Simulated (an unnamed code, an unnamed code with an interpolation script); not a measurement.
**Settings in Wannier-interpolated G0W0: PbS (Pnma)**

How do the Wannier model and the GW settings move the interpolated bands of PbS (Pnma)?

Program: the unnamed code. Level of theory: maximally localised Wannier functions, LDA, plane waves, PAW. Results are calculated unless marked as measured.

Most raw output is cut from this account.

**1. Starting point**

The structure is orthorhombic, space group Pnma (No. 62). The conventional cell has a = 8.433 Å, b = 4.231 Å, c = 5.982 Å, α = 90.00°, β = 90.00°, γ = 90.00°. Nearest to Pb lie 6 S at 2.98 to 3.00 Å. S has 6 Pb at 2.98 to 3.00 Å nearest. Farther neighbours and most contacts between anions are not listed.

The cell and positions are those that the Materials Project relaxed with its own functionals (PBE, PBE+U or r2SCAN), kept fixed. Spin-orbit coupling is left out unless a step names it. The default PAW set here is soft_2. Its files were made with PBE.

**2. Wannier model on 4×8×8**

Localised functions give a small Hamiltonian that interpolates between mesh points at no cost.

Contents of input.yaml:

```yaml
crystal:
  lattice:
    - [8.43319393, 0.0, 0.0]
    - [0.0, 4.23050716, 0.0]
    - [0.0, 0.0, 5.9824948]
  atoms:
    - { symbol: Pb, position: [0.12376494, 0.75, 0.75008876] }
    - { symbol: Pb, position: [0.62376494, 0.75, 0.74991124] }
    - { symbol: Pb, position: [0.87623506, 0.25, 0.24991124] }
    - { symbol: Pb, position: [0.37623506, 0.25, 0.25008876] }
    - { symbol: S, position: [0.87475634, 0.25, 0.75094903] }
    - { symbol: S, position: [0.37475634, 0.25, 0.74905097] }
    - { symbol: S, position: [0.12524366, 0.75, 0.24905097] }
    - { symbol: S, position: [0.62524366, 0.75, 0.25094903] }
kpoints:
  mp_grid: { grid: [2, 4, 4] }
hamiltonian:
  xc: lda
scf:
  occupations: { method: fixed }
  n_extra_bands: 113
output:
  wannier:
    kmesh: [4, 8, 8]
    projections: [{ species: Pb, l: p, shell: 6 }, { species: S, l: p, shell: 3 }]
    minimise: true
    write_hr: true
    seedname: w
    conv_tol: 1.0e-06
    max_iter: 20000
    stability_check: false
    disentanglement:
      window: [2.58, 14.26]
      frozen_window: [2.58, 10.94]
      conv_tol: 1.0e-08
```

Started as:

```bash
dft run input.yaml --threads 16 --pin off --max-ram 64512MiB --backend cuda --events-out ev --progress --plain --runs-dir out --devices 1 --max-vram 78GiB
```

Elapsed: 11 s, on 1 × NVIDIA GB200 (shared by 2 runs) with 16 threads of Arm Neoverse V2, shared host; peak memory 1.6 GiB; 62 s of CPU time.

Numbers from this step:

| Property | Result |
| --- | --- |
| gauge-invariant spread | 72.92 Å² |
| diagonal spread | 4.36e-4 Å² |
| off-diagonal spread | 2.447 Å² |
| total spread | 75.37 Å² |
| least projectability | 0.4197 |
| localisation steps | 35 |
| disentanglement steps | 47 |
| r.m.s. interpolation error | 0.001268 eV |
| r.m.s. error near the gap | 0.001624 eV |

Near the gap the model misses directly solved bands by 1.6 meV r.m.s. and by 17 meV at most in the window tested. This tests the starting bands, not the corrections carried with them.

**3. Wannier model on 2×4×4**

input.yaml, as its differences from that of step 2:

```diff
@@ -23,3 +23,3 @@
   wannier:
-    kmesh: [4, 8, 8]
+    kmesh: [2, 4, 4]
     projections: [{ species: Pb, l: p, shell: 6 }, { species: S, l: p, shell: 3 }]
```

Elapsed: 2.6 s, on 1 × NVIDIA GB200 (shared by 2 runs) with 16 threads; peak memory 1.2 GiB.

Numbers from this step:

* gauge-invariant spread: 63.28 Å²
* diagonal spread: 2.62e-4 Å²
* off-diagonal spread: 2.465 Å²
* total spread: 65.75 Å²
* least projectability: 0.4197
* localisation steps: 16
* disentanglement steps: 16
* r.m.s. interpolation error: 0.01476 eV
* r.m.s. error near the gap: 0.01873 eV

Near the gap the model misses directly solved bands by 18.7 meV r.m.s. and by 149 meV at most in the window tested. This tests the starting bands, not the corrections carried with them.

Frozen up to 3.19 eV; above it the model need not follow the bands. The electronic bands at the labelled points (eV, zero at the valence-band top; v1 is the highest filled band, c1 the lowest empty one):

| point | v4 | v3 | v2 | v1 | c1 | c2 | c3 | c4 |
| --- | --- | --- | --- | --- | --- | --- | --- | --- |
| Γ | -1.75 | -1.74 | -0.78 | -0.76 | 1.35 | 1.35 | 2.36 | 2.36 |
| halfway | -1.75 | -1.56 | -1.55 | -0.52 | 1.32 | 2.08 | 2.37 | 3.00 |
| X | -1.71 | -1.71 | -1.13 | -1.13 | 2.56 | 2.56 | 3.24 | 3.24 |
| halfway | -1.64 | -1.64 | -0.92 | -0.92 | 2.10 | 2.10 | 2.35 | 2.35 |
| S | -2.09 | -2.09 | -2.09 | -2.09 | 3.34 | 3.34 | 3.34 | 3.34 |
| halfway | -2.54 | -2.54 | -1.06 | -1.06 | 1.83 | 1.83 | 3.23 | 3.23 |
| Y | -1.73 | -1.73 | -0.75 | -0.75 | 1.38 | 1.38 | 2.39 | 2.39 |
| halfway | -2.11 | -2.09 | -1.69 | -1.13 | 2.59 | 3.25 | 3.29 | 3.30 |
| Γ | -1.75 | -1.74 | -0.78 | -0.76 | 1.35 | 1.35 | 2.36 | 2.36 |
| halfway | -1.68 | -1.26 | -0.57 | -0.54 | 0.91 | 0.91 | 2.12 | 2.12 |
| Z | -1.62 | -1.62 | -0.01 | -0.01 | 0.29 | 0.29 | 1.90 | 1.90 |
| halfway | -1.49 | -1.49 | -0.46 | -0.46 | 0.75 | 0.75 | 2.15 | 2.15 |
| U | -1.06 | -1.06 | -1.04 | -1.04 | 1.52 | 1.52 | 1.55 | 1.55 |
| halfway | -0.78 | -0.78 | -0.77 | -0.77 | 1.36 | 1.36 | 1.37 | 1.37 |
| R | -0.92 | -0.92 | -0.92 | -0.92 | 1.48 | 1.48 | 1.48 | 1.48 |
| halfway | -0.94 | -0.94 | -0.61 | -0.61 | 0.87 | 0.87 | 1.91 | 1.91 |
| T | -0.93 | -0.93 | 0.00 | 0.00 | 0.31 | 0.31 | 1.91 | 1.91 |
| halfway | -1.05 | -1.05 | -0.92 | -0.92 | 1.48 | 1.48 | 1.54 | 1.54 |
| Z | -1.62 | -1.62 | -0.01 | -0.01 | 0.29 | 0.29 | 1.90 | 1.90 |
| jump to X | -1.71 | -1.71 | -1.13 | -1.13 | 2.56 | 2.56 | 3.24 | 3.24 |
| halfway | -1.84 | -1.84 | -1.12 | -1.12 | 2.26 | 2.26 | 2.77 | 2.77 |
| U | -1.06 | -1.06 | -1.04 | -1.04 | 1.52 | 1.52 | 1.55 | 1.55 |
| jump to Y | -1.73 | -1.73 | -0.75 | -0.75 | 1.38 | 1.38 | 2.39 | 2.39 |
| halfway | -1.67 | -1.67 | -0.54 | -0.54 | 0.94 | 0.94 | 2.15 | 2.15 |
| T | -0.93 | -0.93 | 0.00 | 0.00 | 0.31 | 0.31 | 1.91 | 1.91 |
| jump to S | -2.09 | -2.09 | -2.09 | -2.09 | 3.34 | 3.34 | 3.34 | 3.34 |

The same for Kohn-Sham, solved directly:

| point | v4 | v3 | v2 | v1 | c1 | c2 | c3 | c4 |
| --- | --- | --- | --- | --- | --- | --- | --- | --- |
| Γ | -1.75 | -1.74 | -0.78 | -0.76 | 1.34 | 1.35 | 2.36 | 2.36 |
| X | -1.71 | -1.71 | -1.13 | -1.13 | 2.56 | 2.56 | 3.24 | 3.24 |
| S | -2.09 | -2.09 | -2.09 | -2.09 | 3.34 | 3.34 | 3.34 | 3.34 |
| Y | -1.73 | -1.73 | -0.75 | -0.75 | 1.38 | 1.38 | 2.39 | 2.39 |
| Γ | -1.75 | -1.74 | -0.78 | -0.76 | 1.34 | 1.35 | 2.36 | 2.36 |
| Z | -1.62 | -1.62 | -0.01 | -0.01 | 0.29 | 0.29 | 1.90 | 1.90 |
| U | -1.06 | -1.06 | -1.04 | -1.04 | 1.52 | 1.52 | 1.55 | 1.55 |
| R | -0.92 | -0.92 | -0.92 | -0.92 | 1.48 | 1.48 | 1.48 | 1.48 |
| T | -0.93 | -0.93 | 0.00 | 0.00 | 0.31 | 0.31 | 1.91 | 1.91 |
| Z | -1.62 | -1.62 | -0.01 | -0.01 | 0.29 | 0.29 | 1.90 | 1.90 |
| X | -1.71 | -1.71 | -1.13 | -1.13 | 2.56 | 2.56 | 3.24 | 3.24 |
| U | -1.06 | -1.06 | -1.04 | -1.04 | 1.52 | 1.52 | 1.55 | 1.55 |
| Y | -1.73 | -1.73 | -0.75 | -0.75 | 1.38 | 1.38 | 2.39 | 2.39 |
| T | -0.93 | -0.93 | 0.00 | 0.00 | 0.31 | 0.31 | 1.91 | 1.91 |

**4. A faulty Wannier input**

input.yaml, as its differences from that of step 3:

```diff
@@ -32,4 +32,4 @@
     disentanglement:
-      window: [2.58, 14.26]
-      frozen_window: [2.58, 10.94]
+      window: [2.58, 8.04]
+      frozen_window: [2.58, 7.84]
       conv_tol: 1.0e-08
```

Elapsed: 4 s, on 1 × NVIDIA GB200 (shared by 2 runs) with 16 threads; peak memory 1.2 GiB.

The self-consistent loop converged; the step after it was not made. The program's words: output.wannier: at mesh point 0 (counted from 0) output.wannier.disentanglement.window holds 12 states for 24 functions, beside 0 of inner shells that are left out. Raise the window's top, and output.wannier.disentanglement.top_band where it is typed. No Wannier file is written

The fault put into this input: an outer window with too few states.

**5. G0W0: 2×4×4 mesh, 1474 empty bands, screening to 210 eV**

G0W0 replaces the xc potential by the self-energy, built once from these orbitals. Only a window of levels is corrected, while the sums run over the empty bands that the input names.

This step: G0W0 on LDA, plane waves, PAW.

input.yaml, the sections that differ from step 4:

```yaml
scf:
  occupations: { method: fixed }
gw:
  n_empty_bands: 1474
  ecut_chi: 210.0
  qp_bands: [v12, c8]
  screening: { model: contour_deformation }
# crystal, kpoints, hamiltonian: as in step 4
# output: removed
```

Elapsed: 3.3 min, on 1 × NVIDIA GB200 (shared by 2 runs) with 16 threads; peak memory 5.6 GiB.

The G0W0 gap on the mesh is 0.711 eV.

**6. G0W0: 2×4×4 mesh, 685 empty bands, screening to 126 eV**

input.yaml, as its differences from that of step 5:

```diff
@@ -21,4 +21,4 @@
 gw:
-  n_empty_bands: 1474
-  ecut_chi: 210.0
+  n_empty_bands: 685
+  ecut_chi: 126
   qp_bands: [v12, c8]
```

It took 45 s on 1 × NVIDIA GB200 (shared by 2 runs) with 16 threads; peak memory 2.9 GiB; 2.2 min of CPU time.

The G0W0 gap on the mesh is 0.592 eV.

**7. G0W0: 2×4×4 mesh, 1474 empty bands, screening to 210 eV, plasmon pole**

input.yaml, as its differences from that of step 6:

```diff
@@ -21,5 +21,5 @@
 gw:
-  n_empty_bands: 685
-  ecut_chi: 126
+  n_empty_bands: 1474
+  ecut_chi: 210.0
   qp_bands: [v12, c8]
-  screening: { model: contour_deformation }
+  screening: { model: godby_needs }
```

Wall time 4.1 min (1 × NVIDIA GB200 (shared by 2 runs) with 16 threads); peak memory 14 GiB; 26 min of CPU time.

The G0W0 gap on the mesh is 0.661 eV.

**8. Interpolated results**

Times are wall times on 1 × NVIDIA GB200 (shared by 2 runs) with 16 threads of Arm Neoverse V2, shared host, good to a factor of about two.

| GW mesh | empty bands | cutoff (eV) | frequency | gap on mesh (eV) | gap over zone (eV) | direct gap (eV) | valence width (eV) | GW time |
| --- | --- | --- | --- | --- | --- | --- | --- | --- |
| 2×4×4 | 1474 | 210 | contour deformation | 0.711 | 0.711 | 0.724 | 4.956 | 3.3 min |
| 2×4×4 | 685 | 126 | contour deformation | 0.592 | 0.592 | 0.606 | 5.083 | 45 s |
| 2×4×4 | 1474 | 210 | plasmon pole | 0.661 | 0.661 | 0.675 | 5.310 | 4.1 min |

**9. What came out**

```
2×4×4 mesh, 1474 empty bands, screening to 210 eV               : 0.71 eV
2×4×4 mesh, 685 empty bands, screening to 126 eV                : 0.59 eV
2×4×4 mesh, 1474 empty bands, screening to 210 eV, plasmon pole : 0.66 eV
```

The largest change, −0.12 eV in the gap over the zone, comes with 2×4×4 mesh, 685 empty bands, screening to 126 eV. The first run is a reference, not a converged one, and where a row moves several settings no single cause can be named. Coarser Wannier mesh (2×4×4): the miss near the gap goes from 2 (the model on 4×8×8) to 19 meV and the total spread from 75.4 to 65.7 Å². With 2×4×4 mesh, 685 empty bands, screening to 126 eV the gap over the zone moves by −0.12 eV and that on the mesh by −0.12 eV. With 2×4×4 mesh, 1474 empty bands, screening to 210 eV, plasmon pole the gap over the zone moves by −0.05 eV and that on the mesh by −0.05 eV. Gaps over the zone and on the mesh differ where an edge lies off the mesh, or where a GW run starts from another density: the starting gap over the zone is 0.291 eV, on the GW meshes it is 0.291 eV. The 2×4×4 mesh is coarse for this cell (its supercell is 17 Å along the shortest edge). The RPA ε∞ on it, from the LDA start, is 61.17, 62.15 and 62.77; such meshes misread the long-range screening, most where the gap is narrow. Where an edge is built on 6p states of lead, bismuth or thallium, scalar-relativistic gaps usually stand too wide, by a few tenths to over one eV. With atoms this heavy and so narrow a gap, spin-orbit coupling can invert the bands. These scalar-relativistic gaps are then model values, not to be set against experiment, and a spin-orbit change taken from DFT can't simply be added. The RPA ε∞ on this mesh reaches over 25; with a narrow direct gap a coarse mesh can overstate it, and the correction is then too small.

[Paths, hosts, dates, memory and timing lines, banners, echoed tables and standing remarks are left out of the program output.]

[Logs are printed without paths, hosts, clocks, repeated set-up lines and the standing remarks that a program may print on its own settings, such as how far it seeks lower states.]

[Runs of the session that timed out or met a known fault of the program may be left out.]

[Hosts, paths, dates, database ids (printed as entryN), source tags and the programs' standing remarks are cut or masked in the printed files.]
